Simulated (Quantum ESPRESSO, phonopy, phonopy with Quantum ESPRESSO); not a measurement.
Grüneisen parameters and expansion of AlAs (F-43m). It takes space group F-43m (No. 216, cubic). The conventional cell has a = 5.636 Å, b = 5.636 Å, c = 5.636 Å, α = 90.00°, β = 90.00°, γ = 90.00°. Nearest to Al lie 4 As at 2.44 Å. As has 4 Al at 2.44 Å nearest. Farther neighbours are not listed. The calculation used DFT LDA, scalar-relativistic, plane waves, GBRV ultrasoft pseudopotentials in Quantum ESPRESSO 7.5, phonopy with Quantum ESPRESSO 4.10.0 / 7.5 and phonopy 4.10.0, with cutoff 40 Ry, 6×6×6 k-mesh, fixed occupations, 3×3×3 supercell, supercell k mesh 2×2×2, displacement 0.02 Å in one of its runs. The volume expansion coefficient at 300 K is 11.07 1e-6/K. The isothermal bulk modulus at 300 K is 72.7 GPa and the C_P at 300 K is 22.05 J/mol-atom/K. The Grüneisen parameter at 300 K is 0.496. The mean mode Grüneisen parameter at 300 K is 0.476. Near room temperature AlAs expands by 11.1 × 10⁻⁶/K in volume by LDA, with C_P = 22.0 J/(mol K) per mole of atoms and B_T = 72.7 GPa. At low temperature the volume shrinks on warming, because modes with negative Grüneisen parameters outweigh the rest; the coefficient turns positive near 100 K. The supercell is 9.9 Å across at its narrowest and was not tested against a larger one: only its own wavevectors are exact, and acoustic branches between them, with the entropy at low temperature, can be off.

```xyz
2
Lattice="0.0000 2.8182 2.8182 2.8182 0.0000 2.8182 2.8182 2.8182 0.0000" Properties=species:S:1:pos:R:3 pbc="T T T"
Al    0.0000    0.0000    0.0000
As    1.4091    1.4091    1.4091
```

Measured cost of this study's runs, whether or not they are used above (LDA, AlAs, cutoff 40 Ry), on shared hosts:

| program | run | atoms | k-mesh | supercell | hardware | runs | wall time |
| --- | --- | --- | --- | --- | --- | --- | --- |
| Quantum ESPRESSO's pw.x | SCF | 2 | 6×6×6 | – | 8 MPI ranks of Arm Neoverse V1 | 1 | 1.5 s |
| Quantum ESPRESSO's pw.x | cell relaxation | 2 | 6×6×6 | – | 8 MPI ranks of Arm Neoverse V1 | 1 | 4.1 s |
| Quantum ESPRESSO's pw.x | SCF | 2 | 8×8×8 | – | 8 MPI ranks of Arm Neoverse V1 | 6 | 1.9 to 2.7 s each |
| Quantum ESPRESSO's ph.x | phonons by linear response | 2 | 8×8×8 | – | 8 MPI ranks of Arm Neoverse V1 | 6 | 17 to 19 s each |
| Quantum ESPRESSO's pw.x | SCF | 54 in the unit cell | 2×2×2 | 3×3×3 | 4 MPI ranks of Arm Neoverse V1 | 7 | 16 to 21 min each |

Each time is that of one step. Some steps read the files of earlier runs, which need not all be listed here.

[Logs are printed without paths, hosts, clocks, repeated set-up lines and the standing remarks that a program may print on its own settings, such as how far it seeks lower states.]

[Hosts, paths, dates, database ids (printed as entryN), source tags and the programs' standing remarks are cut or masked in the printed files.]

[A step with changed settings may run another functional than the one named; its input shows which.]
